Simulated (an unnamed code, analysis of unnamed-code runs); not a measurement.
# LiCl (Fm-3m):V_Cl, thermodynamic levels from a 54-atom cell

Aim: at which Fermi levels does V_Cl in LiCl (Fm-3m) change its charge? The model is a cell of 54 host atoms with 1 Cl taken out.

Main program and level: unnamed code; place-levels on PBE runs: charge-transition levels and formation energies with image-charge correction and potential alignment at the atomic sites; PAW set soft_1.

**1. Set-up**

The cell holds 53 atoms: 27 Li and 26 Cl. Its edges and angles: a = 10.923 Å, b = 10.923 Å, c = 10.923 Å, α = 60.0°, β = 60.0°, γ = 60.0°. It derives from LiCl (space group Fm-3m). Nearest the centre at fractional (0.500, 0.500, 0.500): Li50 at 2.57 Å, Li34 at 2.57 Å, Li46 at 2.57 Å, Li28 at 2.57 Å, Li44 at 2.57 Å, Li32 at 2.57 Å, Cl16 at 3.64 Å, Cl24 at 3.64 Å.

Structure file:

```xyz
53
Lattice="0.0000 7.7238 7.7238 7.7238 0.0000 7.7238 7.7238 7.7238 0.0000" Properties=species:S:1:pos:R:3 pbc="T T T"
Li    0.0000    0.0000    0.0000
Cl    2.5746    2.5746    2.5746
Li    2.5746    2.5746    0.0000
Cl    5.1492    5.1492    2.5746
Li    5.1492    5.1492    0.0000
Cl    7.7238    7.7238    2.5746
Li    2.5746    0.0000    2.5746
Cl    5.1492    2.5746    5.1492
Li    5.1492    2.5746    2.5746
Cl    7.7238    5.1492    5.1492
Li    7.7238    5.1492    2.5746
Cl   10.2984    7.7238    5.1492
Li    5.1492    0.0000    5.1492
Cl    7.7238    2.5746    7.7238
Li    7.7238    2.5746    5.1492
Cl   10.2984    5.1492    7.7238
Li   10.2984    5.1492    5.1492
Cl   12.8730    7.7238    7.7238
Li    0.0000    2.5746    2.5746
Cl    2.5746    5.1492    5.1492
Li    2.5746    5.1492    2.5746
Cl    5.1492    7.7238    5.1492
Li    5.1492    7.7238    2.5746
Cl    7.7238   10.2984    5.1492
Li    2.5746    2.5746    5.1492
Cl    5.1492    5.1492    7.7238
Li    5.1492    5.1492    5.1492
Li    7.7238    7.7238    5.1492
Cl   10.2984   10.2984    7.7238
Li    5.1492    2.5746    7.7238
Cl    7.7238    5.1492   10.2984
Li    7.7238    5.1492    7.7238
Cl   10.2984    7.7238   10.2984
Li   10.2984    7.7238    7.7238
Cl   12.8730   10.2984   10.2984
Li    0.0000    5.1492    5.1492
Cl    2.5746    7.7238    7.7238
Li    2.5746    7.7238    5.1492
Cl    5.1492   10.2984    7.7238
Li    5.1492   10.2984    5.1492
Cl    7.7238   12.8730    7.7238
Li    2.5746    5.1492    7.7238
Cl    5.1492    7.7238   10.2984
Li    5.1492    7.7238    7.7238
Cl    7.7238   10.2984   10.2984
Li    7.7238   10.2984    7.7238
Cl   10.2984   12.8730   10.2984
Li    5.1492    5.1492   10.2984
Cl    7.7238    7.7238   12.8730
Li    7.7238    7.7238   10.2984
Cl   10.2984   10.2984   12.8730
Li   10.2984   10.2984   10.2984
Cl   12.8730   12.8730   12.8730
```

Known beforehand: the electronic dielectric constant, 3.15, and the static one, 9.35, computed on the host (DFPT, PBEsol, on the LDA cell), and a cell off the functional's own equilibrium shifts the ionic part.

The cell's shortest repeat is 10.9 Å.

**2. Charge states**

Levels follow from differences of total energies between charge states, each relaxed by itself.

Each atom starts 0.05 Å or so off its site in a random direction: a symmetric start keeps its symmetry, and would miss off-centre moves and Jahn–Teller distortions. Forces are taken at the zone centre alone. The cell holds 1 electron fewer than the neutral one, with a uniform background that keeps it neutral on the whole.

The sampling was tested on the host first: at the k-points planned (1x1x1 Gamma-centred) its energy lies 0.025 eV an atom from the dense-mesh value, so the final energies take a denser sampling.

One of the inputs; charge, spin and start change from state to state.

File qp1.relax_smeared/input.yaml:

```yaml
crystal:
  lattice:
    - [0.0, 2.57460719, 2.57460719]
    - [2.57460719, 0.0, 2.57460719]
    - [2.57460719, 2.57460719, 0.0]
  atoms:
    - { symbol: Li, position: [0.0, 0.0, 0.0] }
    - { symbol: Cl, position: [0.5, 0.5, 0.5] }
  supercell: [3, 3, 3]
  defects: [{ vacancy: 27 }]
total_charge: 1
basis:
  ecutwfc: 420
  xc_grid: 2
hamiltonian:
  xc: pbe
  pseudopotentials: { kind: paw, paw: { folder: soft_1 } }
kpoints:
  mp_grid: { grid: [1, 1, 1] }
scf:
  occupations: { method: fermi_dirac, width: 0.01 }
  max_iter: 80
output:
  forces: true
  charged_corrections: { epsilon: 3.15, static_epsilon: 9.35 }
relax:
  f_tol: 0.01
  max_steps: 80
  random_displacement: { amplitude: 0.05, seed: 4324 }
checkpoint:
  write: "../qp1.relax_smeared.run"
  compress: false
  write_wavefunctions: true
  write_every: 100000
```

Run with:

```bash
$ dft run input.yaml --threads 4 --pin off --max-ram 7536MiB --backend cpu --events-out ev --progress --plain --runs-dir out
```

The relaxed structure is kept and the sampling changed to a 2×2×2 shifted mesh.

The run of this state that the levels use, under PBE:

File qp1.point/input.yaml:

```yaml
crystal:
  checkpoint: "../qp1.relax_smeared.run"
  host: checkpoint
total_charge: 1
basis:
  ecutwfc: 420
  xc_grid: 2
hamiltonian:
  xc: pbe
  pseudopotentials: { kind: paw, paw: { folder: soft_1 } }
kpoints:
  mp_grid: { grid: [2, 2, 2], shift: [0.5, 0.5, 0.5] }
scf:
  occupations: { method: fermi_dirac, width: 0.01 }
  max_iter: 80
output:
  forces: true
  eigenvalues: true
  charged_corrections:
    epsilon: 3.15
    static_epsilon: 9.35
    defect_position: [0.5, 0.5, 0.5]
  eigenstates: { localisation: true }
  populations: true
  band_densities: [{ bands: [v1, v1] }, { bands: [c1, c1] }]
  write_density: true
  write_potential: true
  volumetric_format: npy
checkpoint:
  read: "../qp1.relax_smeared.run"
  write: "../qp1.point.run"
  compress: false
  write_wavefunctions: false
  write_every: 100000
```

Relaxations under PBE at the zone centre alone; times on 4 threads of Arm Neoverse N1, shared host:

```csv
charge,moment (μB),occupations,outcome,steps,largest displacement against the far atoms (Å),time
0,1,fermi-dirac,converged,4,0.02,52 s
+1,0,fermi-dirac,converged,5,0.29,34 s
```

Single points under PBE at a 2×2×2 shifted mesh; times on 4 threads of Arm Neoverse N1, shared host:

```csv
charge,moment (μB),occupations,outcome,time
0,1,fermi-dirac,converged,3.9 min
+1,0,fermi-dirac,converged,1.9 min
```

Distances (Å) from the ideal centre to the nearest atoms after relaxation with PBE:

```csv
charge,moment (μB),1.,2.,3.,4.,5.,6.
0,1,Li 2.57,Li 2.58,Li 2.59,Li 2.59,Li 2.59,Li 2.59
+1,0,Li 2.86,Li 2.86,Li 2.86,Li 2.86,Li 2.86,Li 2.86
```

**3. Levels against the band edges, PBE**

A charged cell interacts with its images and the background, and its potential has another zero than the host's. place-levels removes the first by a point-charge model, screened by the static dielectric constant since the ions have relaxed around the charge, and the second by comparing potentials at atoms far from the defect.

The host is a run of the defect-free crystal in the same cutoffs, grids and k-points, so that basis and sampling errors cancel in part in the differences. The host is run in a cell of 2 atoms on a matching mesh. Its band edges are searched through the zone by a band path, so the gap is smaller than, or equal to, that on the mesh. Chemical potentials are energies per atom of Cl (Cl2 molecule), run with the same functional and cutoff.

File levels.point.yaml:

```yaml
host:
  run: host.point.run
states: [q0_M1.point.run, qp1.point.run]
geometry_from:
  q0_M1.point.run: q0_M1.relax_smeared.run
  qp1.point.run: qp1.relax_smeared.run
chemical_potentials:
  Cl:
    energy: -1079.444131
    dataset: "<sha256 of the dataset>"
epsilon: 3.15
static_epsilon: 9.35
vertical:
  - { from: qp1.point.run, to: qp1.point_neutral.run }
```

Run with:

```bash
$ dft place-levels levels.point.yaml -- --threads 4 --pin off --max-ram 7536MiB
```

Numbers of over 12 decimals in the logs are rounded to 6 here.

Output:

```text
(+1/0) 4.545 eV above the valence edge, 1.718 eV under the conduction edge
formation energy of charge +1: +0.005 eV with the Fermi level at the valence edge
formation energy of charge 0: +4.550 eV with the Fermi level at the valence edge
vertical +1 to 0: no energy, since no alignment is typed
  the change from vertical[0].from (qp1.point.run) to vertical[0].to (qp1.point_neutral.run): by its potential at epsilon 3.15 it stands at 0.500 0.500 0.500, with an rms radius of about 0.7 Å (0.4 0.4 0.4 Å across the planes of the cell's vectors); [...]
  edges by pbe, gap 6.263 eV; the host is sampled to repeats of 21.85 Å
  the defect's cells are sampled to repeats of 21.85 Å, like sampling
  charge +1: -33693.6925 eV with its correction of -0.015 eV, at epsilon 9.35, aligned at sites: -0.2440 eV, mean over 21 atomic sites at or beyond 5.46 Å from the defect at [0.5000, 0.5000, 0.5000], with +0.000000 for the charge's moments and without [...]
  charge 0: +0.000 eV for its dipole among its images, +0.000 omitted
  of states[1] (qp1.point.run): its alignment with the host at atomic sites is doubtful: the cell is too small to show whether the defect's potential has decayed: take a larger one
  of states[0] (q0_M1.point.run): its alignment with the host at atomic sites is doubtful: the cell is too small to show whether the defect's potential has decayed: take a larger one
```

The job ended after 0.31 s (4 threads of Arm Neoverse N1, shared host).

Levels between the charges placed, in eV above the valence top:

```csv
,gap (eV),(+1/0)
PBE,6.26,4.54
```

Corrections by state:

```csv
charge,moment (μB),image terms and alignment (eV),band filling (eV),ε used,"over the lowest of its charge, as the program ranks them, band filling apart (eV)"
+1,0.0,-0.015,-,9.35,0.000
0,1.0,0.000,-,-,0.000
```

The charged structures listed were also run neutral, and place-levels reads from each pair, by the potential or the spins, how wide the charge is by which they differ; that can be the carrier of either run.

```csv
charge,rms radius (Å),spread where it is widest against the cell (Å),wide from (Å),reading
+1,0.7,0.39,1.54,narrow
```

The neutral runs of these pairs need not share the spin of the lowest neutral state, and very wide values only mean spread over the cell.

From the program's caveats on the states, each cut to its opening words:

- charge +1, 0 (1 μB): its alignment with the host at atomic sites is doubtful: the cell is too small to show whether the defect's potential has decayed: take a larger one

The host's formation energy from the elements is -1.852 eV per atom; it sets how far the chemical potentials can move.

Limit set by the element alone; other compounds of these elements are not counted. Chemical potentials from the elements' reference states: Cl 0.00 eV, Li -3.70 eV. Formation energies (Cl-rich), with the Fermi level at the valence top and at the conduction bottom (gap 6.26 eV):

```csv
charge,at valence top (eV),at conduction bottom (eV),correction included (eV)
+1,0.00,6.27,-0.02
0,4.55,4.55,0.00
```

Fermi level (eV), lowest formation energy (eV) and a bar:
```
     0.00       0.00 
     0.57       0.57 ####
     1.14       1.14 ########
     1.71       1.71 ###########
     2.28       2.28 ###############
     2.84       2.85 ###################
     3.42       3.42 #######################
     3.99       3.99 ##########################
     4.56       4.55 ##############################
     5.13       4.55 ##############################
     5.69       4.55 ##############################
     6.26       4.55 ##############################
```

Limit set by the element alone; other compounds of these elements are not counted. Chemical potentials from the elements' reference states: Li 0.00 eV, Cl -3.70 eV. Formation energy by charge state (Li-rich; gap 6.26 eV):

```csv
charge,at valence top (eV),at conduction bottom (eV),correction included (eV)
+1,-3.70,2.56,-0.02
0,0.84,0.84,0.00
```

Fermi level (eV), lowest formation energy (eV) and a bar from the least value:
```
     0.00      -3.70 
     0.57      -3.13 ####
     1.14      -2.56 ########
     1.71      -1.99 ###########
     2.28      -1.42 ###############
     2.84      -0.86 ###################
     3.42      -0.28 #######################
     3.99       0.29 ##########################
     4.56       0.84 ##############################
     5.13       0.84 ##############################
     5.69       0.84 ##############################
     6.26       0.84 ##############################
```

**4. The same at the relaxations' own k-points**

The relaxations' own energies give the levels at their sampling, for comparison.

File levels.relax_mesh.yaml:

```yaml
host:
  run: host.relax.run
states: [q0_M1.relax_smeared.run, qp1.relax_smeared.run]
chemical_potentials:
  Cl:
    energy: -1079.444131
    dataset: "<sha256 of the dataset>"
```

Run with:

```bash
$ dft place-levels levels.relax_mesh.yaml -- --threads 4 --pin off --max-ram 7536MiB
```

Output:

```text
(+1/0) 4.320 eV above the valence edge, 1.929 eV under the conduction edge
formation energy of charge +1: -0.101 eV with the Fermi level at the valence edge
formation energy of charge 0: +4.219 eV with the Fermi level at the valence edge
  edges by pbe, gap 6.249 eV; the host is sampled to repeats of 10.92 Å
[... the lines on each state left out ...]
```

It took 0.13 s on 4 threads.

Levels between neighbouring charges, in eV above the valence top:

```csv
,gap (eV),(+1/0)
the zone centre alone,6.25,4.32
a 2×2×2 shifted mesh,6.26,4.54
```

Going from the zone centre alone to a 2×2×2 shifted mesh moves the levels that carry no band-filling term by up to 0.23 eV and formation energies against the elements by up to 0.33 eV.

**5. What came out**

| Property | Result |
| --- | --- |
| gap of the host | 6.26 eV (PBE) |
| level (plus 1/0) | 4.54 eV above the valence top |
| lowest of the charges placed, just above the valence top (0.02 eV) | +1 |
| lowest of the charges placed, just below the conduction bottom (0.02 eV) | 0 |
| lowest formation energy at mid-gap of the charges run, Cl-rich | 3.14 eV |
| lowest formation energy at mid-gap of the charges run, Li-rich | -0.57 eV |

**Reading.** Of the charges placed (0 and +1), the lowest changes at 4.54 eV (+1/0) above the valence top, in a gap of 6.26 eV. Charges above +1 and below 0 were not placed, so these runs say nothing of levels that involve them. States placed: +1 at 0 μB; 0 at 1 μB. Other spin states or structures, where not listed, weren't placed. Going from the zone centre alone to a 2×2×2 shifted mesh moves the levels that carry no band-filling term by up to 0.23 eV and formation energies against the elements by up to 0.33 eV. The program doubts the alignment of potentials for at least one state, a sign that the cell is small. Limits: PBE makes the gap too small and tends to spread out bound carriers; where a gas molecule sets a chemical potential or the host's formation energy, its binding is uncorrected.

[Logs are printed without paths, hosts, clocks, repeated set-up lines and the standing remarks that a program may print on its own settings, such as how far it seeks lower states.]

[Hosts, paths, dates, database ids (printed as entryN), source tags and the programs' standing remarks are cut or masked in the printed files.]

[Where a table of states has a column of steps, it counts the stored structures, which are thinned; the runs took as many ionic steps or more.]

[A defect's name tells the site on which it was built; relaxed atoms can leave that site.]

[For some hosts the program warned that the k-mesh of the response run may be too coarse for force constants and the static dielectric constant; such warnings are not shown here.]
